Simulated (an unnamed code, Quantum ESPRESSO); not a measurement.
# GaN (Fm-3m): faulty phonon inputs

Aim: a sound run on GaN (Fm-3m), then inputs with one fault each.

Method: DFT LDA, scalar-relativistic, plane waves, GBRV ultrasoft pseudopotentials, in Quantum ESPRESSO 7.5.

## Step 1: Starting point

The structure is cubic, space group Fm-3m (No. 225). Conventional cell: a = 4.184 Å, b = 4.184 Å, c = 4.184 Å, α = 90.00°, β = 90.00°, γ = 90.00°. Nearest to Ga lie 6 N at 2.09 Å. Nearest to N lie 6 Ga at 2.09 Å. Farther neighbours and most contacts between anions are not listed.

## Step 2: Self-consistent run for the response

Perturbation theory inherits every error of the wavefunctions, so the threshold is set near the limit of the arithmetic. Occupations are smeared.

File scf.in:

```
 &control
    calculation='scf',
    prefix='x',
    outdir='./tmp',
    pseudo_dir='./pseudo',
    tprnfor=.true.,
    tstress=.true.,
 /
 &system
    ibrav=2,
    celldm(1)=7.90567542,
    nat=2,
    ntyp=2,
    ecutwfc=45.0,
    ecutrho=270.0,
    occupations='smearing',
    smearing='gaussian',
    degauss=0.002,
 /
 &electrons
    conv_thr=1.0d-12,
    mixing_beta=0.7,
    electron_maxstep=100,
 /
ATOMIC_SPECIES
 Ga     69.7230  Ga.upf
 N      14.0070  N.upf
ATOMIC_POSITIONS crystal
 Ga     0.000000000   0.000000000   0.000000000
 N      0.500000000   0.500000000   0.500000000
K_POINTS automatic
 12 12 12 0 0 0
```

Run with:

```bash
OMP_NUM_THREADS=1 mpirun -n 4 pw.x -nk 4 -in scf.in > scf.out
```

The program printed:

```text
[banners, grids, parts of the stress and lines that vanish by symmetry left out]
Program PWSCF v.7.5
     bravais-lattice index     =            2
     lattice parameter (alat)  =       7.9057  a.u.
[...]
kinetic-energy cutoff     =      45.0000  Ry
     charge density cutoff     =     270.0000  Ry
     scf convergence threshold =      1.0E-12
[...]
Exchange-correlation= SLA  PZ   NOGX NOGC
                           (   1   1   0   0   0   0   0)
[...]
48 Sym. Ops., with inversion, found
[...]
number of k points=    72  Gaussian smearing, width (Ry)=  0.0020
[...]
End of self-consistent calculation
[...]
the Fermi energy is    15.0642 ev
!    total energy              =    -435.15148475 Ry
[...]
convergence has been achieved in  10 iterations
[...]
atom    1 type  1   force =     0.00000000    0.00000000    0.00000000
     atom    2 type  2   force =    -0.00000000   -0.00000000    0.00000000
     Total force =     0.000000     Total SCF correction =     0.000000
[...]
total   stress  (Ry/bohr**3)                   (kbar)     P=       -1.98
[...]
XML data file, charge density, pseudopotentials, collected wavefunctions

   JOB DONE.
```

Elapsed: 3.4 s, on 4 MPI ranks of Arm Neoverse V2, shared host; 13 s of CPU time.

Read from the output:

```
volume per atom   : 9.152 Å³
pressure          : -0.1980 GPa
gap on the k-mesh : 0.5731 eV
```

The cell stands at -0.20 GPa, close enough for phonons.

## Step 3: Linear response at Γ

At q = 0 one unit cell holds all displacements; symmetry groups them into irreducible representations that are solved one by one. With smeared occupations no response to a homogeneous field can be asked.

File ph.in:

```
phonons
 &inputph
    prefix='x',
    outdir='./tmp',
    fildyn='g.dyn',
    tr2_ph=1.0d-18,
    alpha_mix(1)=0.4,
    nmix_ph=8,
 /
0.000000000 0.000000000 0.000000000
```

Run with:

```bash
OMP_NUM_THREADS=1 mpirun -n 4 ph.x -nk 4 -in ph.in > ph.out
```

The program printed:

```text
[banners, grids, parts of the stress and lines that vanish by symmetry left out]
[banner, memory and clock lines left out]
Program PHONON v.7.5

     ./tmp/x.save/

     IMPORTANT: XC functional enforced from input :
     Exchange-correlation= PZ
                           (   1   1   0   0   0   0   0)
     Any further DFT definition will be discarded
     Please, verify this is what you really want

     G-vector sticks info

     Reading collected, re-writing distributed wavefunctions in ./tmp/

     Number and degeneracy of irreps per q-point
       N         xq(1)         xq(2)         xq(3)   N irreps
       1   0.000000000   0.000000000   0.000000000       2
        3   3

     Calculation of q =    0.0000000   0.0000000   0.0000000

     phonons

     bravais-lattice index     =            2
     lattice parameter (alat)  =       7.9057  a.u.
     unit-cell volume          =     123.5256 (a.u.)^3
     number of atoms/cell      =            2
     number of atomic types    =            2
     kinetic-energy cut-off    =      45.0000  Ry
     charge density cut-off    =     270.0000  Ry
     convergence threshold     =      1.0E-18
     beta                      =       0.4000
     number of iterations used =            8
     Exchange-correlation= PZ
                           (   1   1   0   0   0   0   0)

     celldm(1)=    7.90568  celldm(2)=    0.00000  celldm(3)=    0.00000
     celldm(4)=    0.00000  celldm(5)=    0.00000  celldm(6)=    0.00000

     crystal axes: (cart. coord. in units of alat)
               a(1) = ( -0.5000  0.0000  0.5000 )
               a(2) = (  0.0000  0.5000  0.5000 )
               a(3) = ( -0.5000  0.5000  0.0000 )

     reciprocal axes: (cart. coord. in units 2 pi/alat)
               b(1) = ( -1.0000 -1.0000  1.0000 )
               b(2) = (  1.0000  1.0000  1.0000 )
               b(3) = ( -1.0000  1.0000 -1.0000 )

     Atoms inside the unit cell:

     Cartesian axes

     site n.  atom      mass           positions (alat units)
        1  Ga     69.7230   tau(    1) = (    0.00000    0.00000    0.00000  )
        2  N      14.0070   tau(    2) = (   -0.50000    0.50000    0.50000  )

     Computing dynamical matrix for
                    q = (   0.0000000   0.0000000   0.0000000 )

     49 Sym.Ops. (with q -> -q+G )

     G cutoff =  427.4467  (   9305 G-vectors)     FFT grid: ( 30, 30, 30)
     G cutoff =  284.9645  (   5029 G-vectors)  smooth grid: ( 24, 24, 24)

     number of k points=    72  Gaussian smearing, width (Ry)=  0.0020
                       cart. coord. in units 2pi/alat
        k(    1) = (   0.0000000   0.0000000   0.0000000), wk =   0.0011574
        k(    2) = (  -0.0833333   0.0833333  -0.0833333), wk =   0.0092593
        k(    3) = (  -0.1666667   0.1666667  -0.1666667), wk =   0.0092593
        [... further k-points left out ...]

     PseudoPot. # 1 for Ga read from file:
     ./pseudo/Ga.upf
     Pseudo is Ultrasoft + core correction, Zval = 19.0
     Using radial grid of  871 points,  6 beta functions with:
                l(1) =   0
                l(2) =   0
                l(3) =   1
                l(4) =   1
                l(5) =   2
                l(6) =   2
     Q(r) pseudized with  8 coefficients,  rinner =    1.250   1.250   1.250
                                                       1.250   1.250

     PseudoPot. # 2 for N  read from file:
     ./pseudo/N.upf
     Pseudo is Ultrasoft + core correction, Zval =  5.0
     Using radial grid of  729 points,  4 beta functions with:
                l(1) =   0
                l(2) =   0
                l(3) =   1
                l(4) =   1
     Q(r) pseudized with  8 coefficients,  rinner =    0.900   0.900   0.900

     Mode symmetry, O_h (m-3m)  point group:

     Atomic displacements:
     There are    2 irreducible representations

     Representation     1      3 modes -  To be done

     Representation     2      3 modes -  To be done

     Alpha used in Ewald sum =   2.6000

     Representation #   1 modes #   1   2   3

     Self-consistent Calculation
      thresh= 1.000E-02 alpha_mix =  0.400 |ddv_scf|^2 =  1.003E-06
      thresh= 1.001E-04 alpha_mix =  0.400 |ddv_scf|^2 =  1.335E-07
      thresh= 3.654E-05 alpha_mix =  0.400 |ddv_scf|^2 =  2.531E-10
      thresh= 1.591E-06 alpha_mix =  0.400 |ddv_scf|^2 =  4.629E-12
      thresh= 2.152E-07 alpha_mix =  0.400 |ddv_scf|^2 =  4.803E-13
      thresh= 6.931E-08 alpha_mix =  0.400 |ddv_scf|^2 =  5.358E-15
      thresh= 7.320E-09 alpha_mix =  0.400 |ddv_scf|^2 =  4.159E-17
      thresh= 6.449E-10 alpha_mix =  0.400 |ddv_scf|^2 =  7.740E-19

     End of self-consistent calculation

     Convergence has been achieved

     Representation #   2 modes #   4   5   6

     Self-consistent Calculation
      thresh= 1.000E-02 alpha_mix =  0.400 |ddv_scf|^2 =  3.508E-05
      thresh= 5.923E-04 alpha_mix =  0.400 |ddv_scf|^2 =  7.375E-06
      thresh= 2.716E-04 alpha_mix =  0.400 |ddv_scf|^2 =  5.991E-08
      thresh= 2.448E-05 alpha_mix =  0.400 |ddv_scf|^2 =  8.524E-10
      thresh= 2.920E-06 alpha_mix =  0.400 |ddv_scf|^2 =  4.341E-11
      thresh= 6.589E-07 alpha_mix =  0.400 |ddv_scf|^2 =  1.263E-12
      thresh= 1.124E-07 alpha_mix =  0.400 |ddv_scf|^2 =  1.232E-15
      thresh= 3.510E-09 alpha_mix =  0.400 |ddv_scf|^2 =  3.749E-16
      thresh= 1.936E-09 alpha_mix =  0.400 |ddv_scf|^2 =  5.414E-19

     End of self-consistent calculation

     Convergence has been achieved

     Number of q in the star =    1
     List of q in the star:
          1   0.000000000   0.000000000   0.000000000

     Diagonalizing the dynamical matrix

     q = (    0.000000000   0.000000000   0.000000000 )

 **************************************************************************
     freq (    1) =      -0.302115 [THz] =     -10.077464 [cm-1]
     freq (    2) =      -0.302115 [THz] =     -10.077464 [cm-1]
     freq (    3) =      -0.302115 [THz] =     -10.077464 [cm-1]
     freq (    4) =       7.835122 [THz] =     261.351553 [cm-1]
     freq (    5) =       7.835122 [THz] =     261.351553 [cm-1]
     freq (    6) =       7.835122 [THz] =     261.351553 [cm-1]
 **************************************************************************

     Mode symmetry, O_h (m-3m)  point group:

     freq (   1-   3) =        -10.1  [cm-1]   --> T_1u G_15  G_4- I
     freq (   4-   6) =        261.4  [cm-1]   --> T_1u G_15  G_4- I
```

Elapsed: 43 s, on 4 MPI ranks; 2.9 min of CPU time.

Read from the output:

| Quantity | Value |
| --- | --- |
| largest acoustic frequency at the zone centre before the sum rule | -10.08 cm⁻¹ |
| highest optical zone-centre mode (no LO-TO term) | 261.4 cm⁻¹ |
| lowest optical zone-centre mode | 261.4 cm⁻¹ |

The acoustic modes at Γ come out as far as 10.1 cm⁻¹ from zero, where they should vanish, a sizeable error of basis and grid.

## Step 4: Ground state: a ground state far from converged

A fault is put into the input on purpose.

scf.in, as its differences from that of step 2:

```diff
@@ -20,5 +20,5 @@
  &electrons
-    conv_thr=1.0d-12,
+    conv_thr=0.001,
     mixing_beta=0.7,
-    electron_maxstep=100,
+    electron_maxstep=60,
  /
```

Run with:

```bash
OMP_NUM_THREADS=1 mpirun -n 4 pw.x -nk 4 -in scf.in > scf.out
```

The program printed:

```text
[banners, grids, parts of the stress and lines that vanish by symmetry left out]
[banner, memory and clock lines left out]
Program PWSCF v.7.5

[...]
kinetic-energy cutoff     =      45.0000  Ry
     charge density cutoff     =     270.0000  Ry
     scf convergence threshold =      1.0E-03
[...]
Exchange-correlation= SLA  PZ   NOGX NOGC
                           (   1   1   0   0   0   0   0)
[...]
48 Sym. Ops., with inversion, found
[...]
number of k points=    72  Gaussian smearing, width (Ry)=  0.0020
[...]
End of self-consistent calculation
[...]
the Fermi energy is    15.0591 ev
!    total energy              =    -435.15146898 Ry
[...]
convergence has been achieved in   6 iterations
[...]
atom    1 type  1   force =    -0.00000000   -0.00000000    0.00000000
     atom    2 type  2   force =     0.00000000    0.00000000    0.00000000
     Total force =     0.000000     Total SCF correction =     0.000000
[...]
total   stress  (Ry/bohr**3)                   (kbar)     P=      107.24
[...]
XML data file, charge density, pseudopotentials, collected wavefunctions
```

Run time: 2.4 s. Hardware: 4 MPI ranks.

The run ended normally, but on settings that are not sound.

The fault: a ground state far from converged; the pressure is 10.72 GPa against -0.1980 GPa in the sound run.

Errors of the wavefunctions pass into the response; the ground state has to be converged as tightly as in the sound run.

## Step 5: Linear response at Γ: a ground state far from converged

The response is run on the faulty ground state of the step before.

It starts from a fresh copy of the ground state of step 4.

File ph.in:

```
phonons
 &inputph
    prefix='x',
    outdir='./tmp',
    fildyn='b.dyn',
    tr2_ph=1.0d-18,
    alpha_mix(1)=0.4,
    nmix_ph=8,
    niter_ph=50,
 /
0.000000000 0.000000000 0.000000000
```

Run with:

```bash
OMP_NUM_THREADS=1 mpirun -n 4 ph.x -nk 4 -in ph.in > ph.out
```

The program printed:

```text
[banners, grids, parts of the stress and lines that vanish by symmetry left out]
[banner, memory and clock lines left out]
Program PHONON v.7.5

     ./tmp/x.save/

     IMPORTANT: XC functional enforced from input :
     Exchange-correlation= PZ
                           (   1   1   0   0   0   0   0)
     Any further DFT definition will be discarded
     Please, verify this is what you really want

     G-vector sticks info

     Reading collected, re-writing distributed wavefunctions in ./tmp/

     Number and degeneracy of irreps per q-point
       N         xq(1)         xq(2)         xq(3)   N irreps
       1   0.000000000   0.000000000   0.000000000       2
        3   3

     Calculation of q =    0.0000000   0.0000000   0.0000000

     phonons

     bravais-lattice index     =            2
     lattice parameter (alat)  =       7.9057  a.u.
     unit-cell volume          =     123.5256 (a.u.)^3
     number of atoms/cell      =            2
     number of atomic types    =            2
     kinetic-energy cut-off    =      45.0000  Ry
     charge density cut-off    =     270.0000  Ry
     convergence threshold     =      1.0E-18
     beta                      =       0.4000
     number of iterations used =            8
     Exchange-correlation= PZ
                           (   1   1   0   0   0   0   0)

     celldm(1)=    7.90568  celldm(2)=    0.00000  celldm(3)=    0.00000
     celldm(4)=    0.00000  celldm(5)=    0.00000  celldm(6)=    0.00000

     crystal axes: (cart. coord. in units of alat)
               a(1) = ( -0.5000  0.0000  0.5000 )
               a(2) = (  0.0000  0.5000  0.5000 )
               a(3) = ( -0.5000  0.5000  0.0000 )

     reciprocal axes: (cart. coord. in units 2 pi/alat)
               b(1) = ( -1.0000 -1.0000  1.0000 )
               b(2) = (  1.0000  1.0000  1.0000 )
               b(3) = ( -1.0000  1.0000 -1.0000 )

     Atoms inside the unit cell:

     Cartesian axes

     site n.  atom      mass           positions (alat units)
        1  Ga     69.7230   tau(    1) = (    0.00000    0.00000    0.00000  )
        2  N      14.0070   tau(    2) = (   -0.50000    0.50000    0.50000  )

     Computing dynamical matrix for
                    q = (   0.0000000   0.0000000   0.0000000 )

     49 Sym.Ops. (with q -> -q+G )

     G cutoff =  427.4467  (   9305 G-vectors)     FFT grid: ( 30, 30, 30)
     G cutoff =  284.9645  (   5029 G-vectors)  smooth grid: ( 24, 24, 24)

     number of k points=    72  Gaussian smearing, width (Ry)=  0.0020
                       cart. coord. in units 2pi/alat
        k(    1) = (   0.0000000   0.0000000   0.0000000), wk =   0.0011574
        k(    2) = (  -0.0833333   0.0833333  -0.0833333), wk =   0.0092593
        k(    3) = (  -0.1666667   0.1666667  -0.1666667), wk =   0.0092593
        [... further k-points left out ...]

     PseudoPot. # 1 for Ga read from file:
     ./pseudo/Ga.upf
     Pseudo is Ultrasoft + core correction, Zval = 19.0
     Using radial grid of  871 points,  6 beta functions with:
                l(1) =   0
                l(2) =   0
                l(3) =   1
                l(4) =   1
                l(5) =   2
                l(6) =   2
     Q(r) pseudized with  8 coefficients,  rinner =    1.250   1.250   1.250
                                                       1.250   1.250

     PseudoPot. # 2 for N  read from file:
     ./pseudo/N.upf
     Pseudo is Ultrasoft + core correction, Zval =  5.0
     Using radial grid of  729 points,  4 beta functions with:
                l(1) =   0
                l(2) =   0
                l(3) =   1
                l(4) =   1
     Q(r) pseudized with  8 coefficients,  rinner =    0.900   0.900   0.900

     Mode symmetry, O_h (m-3m)  point group:

     Atomic displacements:
     There are    2 irreducible representations

     Representation     1      3 modes -  To be done

     Representation     2      3 modes -  To be done

     Alpha used in Ewald sum =   2.6000

     Representation #   1 modes #   1   2   3

     Self-consistent Calculation
      thresh= 1.000E-02 alpha_mix =  0.400 |ddv_scf|^2 =  1.002E-06
      thresh= 1.001E-04 alpha_mix =  0.400 |ddv_scf|^2 =  1.336E-07
      thresh= 3.655E-05 alpha_mix =  0.400 |ddv_scf|^2 =  2.520E-10
      thresh= 1.587E-06 alpha_mix =  0.400 |ddv_scf|^2 =  4.262E-12
      thresh= 2.064E-07 alpha_mix =  0.400 |ddv_scf|^2 =  4.872E-13
      thresh= 6.980E-08 alpha_mix =  0.400 |ddv_scf|^2 =  5.341E-15
      thresh= 7.308E-09 alpha_mix =  0.400 |ddv_scf|^2 =  3.376E-17
      thresh= 5.811E-10 alpha_mix =  0.400 |ddv_scf|^2 =  7.657E-19

     End of self-consistent calculation

     Convergence has been achieved

     Representation #   2 modes #   4   5   6

     Self-consistent Calculation
      thresh= 1.000E-02 alpha_mix =  0.400 |ddv_scf|^2 =  3.504E-05
      thresh= 5.920E-04 alpha_mix =  0.400 |ddv_scf|^2 =  7.374E-06
      thresh= 2.716E-04 alpha_mix =  0.400 |ddv_scf|^2 =  5.991E-08
      thresh= 2.448E-05 alpha_mix =  0.400 |ddv_scf|^2 =  8.520E-10
      thresh= 2.919E-06 alpha_mix =  0.400 |ddv_scf|^2 =  4.341E-11
      thresh= 6.589E-07 alpha_mix =  0.400 |ddv_scf|^2 =  1.259E-12
      thresh= 1.122E-07 alpha_mix =  0.400 |ddv_scf|^2 =  1.226E-15
      thresh= 3.502E-09 alpha_mix =  0.400 |ddv_scf|^2 =  3.729E-16
      thresh= 1.931E-09 alpha_mix =  0.400 |ddv_scf|^2 =  5.359E-19

     End of self-consistent calculation

     Convergence has been achieved

     Number of q in the star =    1
     List of q in the star:
          1   0.000000000   0.000000000   0.000000000

     Diagonalizing the dynamical matrix

     q = (    0.000000000   0.000000000   0.000000000 )

 **************************************************************************
     freq (    1) =       4.952150 [THz] =     165.185928 [cm-1]
     freq (    2) =       4.952150 [THz] =     165.185928 [cm-1]
     freq (    3) =       4.952150 [THz] =     165.185928 [cm-1]
     freq (    4) =       8.876334 [THz] =     296.082619 [cm-1]
     freq (    5) =       8.876334 [THz] =     296.082619 [cm-1]
     freq (    6) =       8.876334 [THz] =     296.082619 [cm-1]
 **************************************************************************

     Mode symmetry, O_h (m-3m)  point group:

     freq (   1-   3) =        165.2  [cm-1]   --> T_1u G_15  G_4- I
     freq (   4-   6) =        296.1  [cm-1]   --> T_1u G_15  G_4- I
```

Run time: 44 s. Hardware: 4 MPI ranks; 2.9 min of CPU time.

The program raised no error, yet the settings are not those of a careful run.

The fault: a ground state far from converged; the modes run from 165 to 296 cm⁻¹, where the sound run has -10 to 261 cm⁻¹.

Errors of the wavefunctions pass into the response; the ground state has to be converged as tightly as in the sound run.

## Step 6: Linear response at Γ: alpha_mix out of range

It starts from a fresh copy of the ground state of step 2.

ph.in, as its differences from that of step 5:

```diff
@@ -6,5 +6,4 @@
     tr2_ph=1.0d-18,
-    alpha_mix(1)=0.4,
+    alpha_mix(1)=1.5,
     nmix_ph=8,
-    niter_ph=50,
  /
```

The program printed:

```text
[banner, memory and clock lines left out]
Program PHONON v.7.5

 %%%%%%%%%%%%%%%%%%%%%%%%%%%%%%%%%%%%%%%%%%%%%%%%%%%%%%%%%%%%%%%%%%%%%%%%%%%%%%
     Error in routine phq_readin (1):
      Wrong alpha_mix
 %%%%%%%%%%%%%%%%%%%%%%%%%%%%%%%%%%%%%%%%%%%%%%%%%%%%%%%%%%%%%%%%%%%%%%%%%%%%%%

     stopping ...
[abort message of the MPI launcher left out]
[abort message of the MPI launcher left out]
```

The job ended after 0.5 s (4 MPI ranks).

The program refused the input: “Error in routine phq_readin (1)”.

The fault: alpha_mix out of range.

The mixing factor has to lie between 0 and 1.

## Step 7: What came out

```
A ground state far from converged (pw.x) : ran to the end; the pressure is 10.72 GPa against -0.1980 GPa in the sound run
A ground state far from converged (ph.x) : ran to the end; the modes run from 165 to 296 cm⁻¹, where the sound run has -10 to 261 cm⁻¹
Alpha_mix out of range (ph.x)            : refused: Error in routine phq_readin (1)
```

In words: An error message ends the chain for alpha_mix out of range. It runs on without an error for a ground state far from converged; there the results, not the exit status, have to be read.

[Host names and launcher messages were left out of these logs when they were recorded.]

[Logs are printed without paths, hosts, clocks, repeated set-up lines and the standing remarks that a program may print on its own settings, such as how far it seeks lower states.]

[Hosts, paths, dates, database ids (printed as entryN), source tags and the programs' standing remarks are cut or masked in the printed files.]
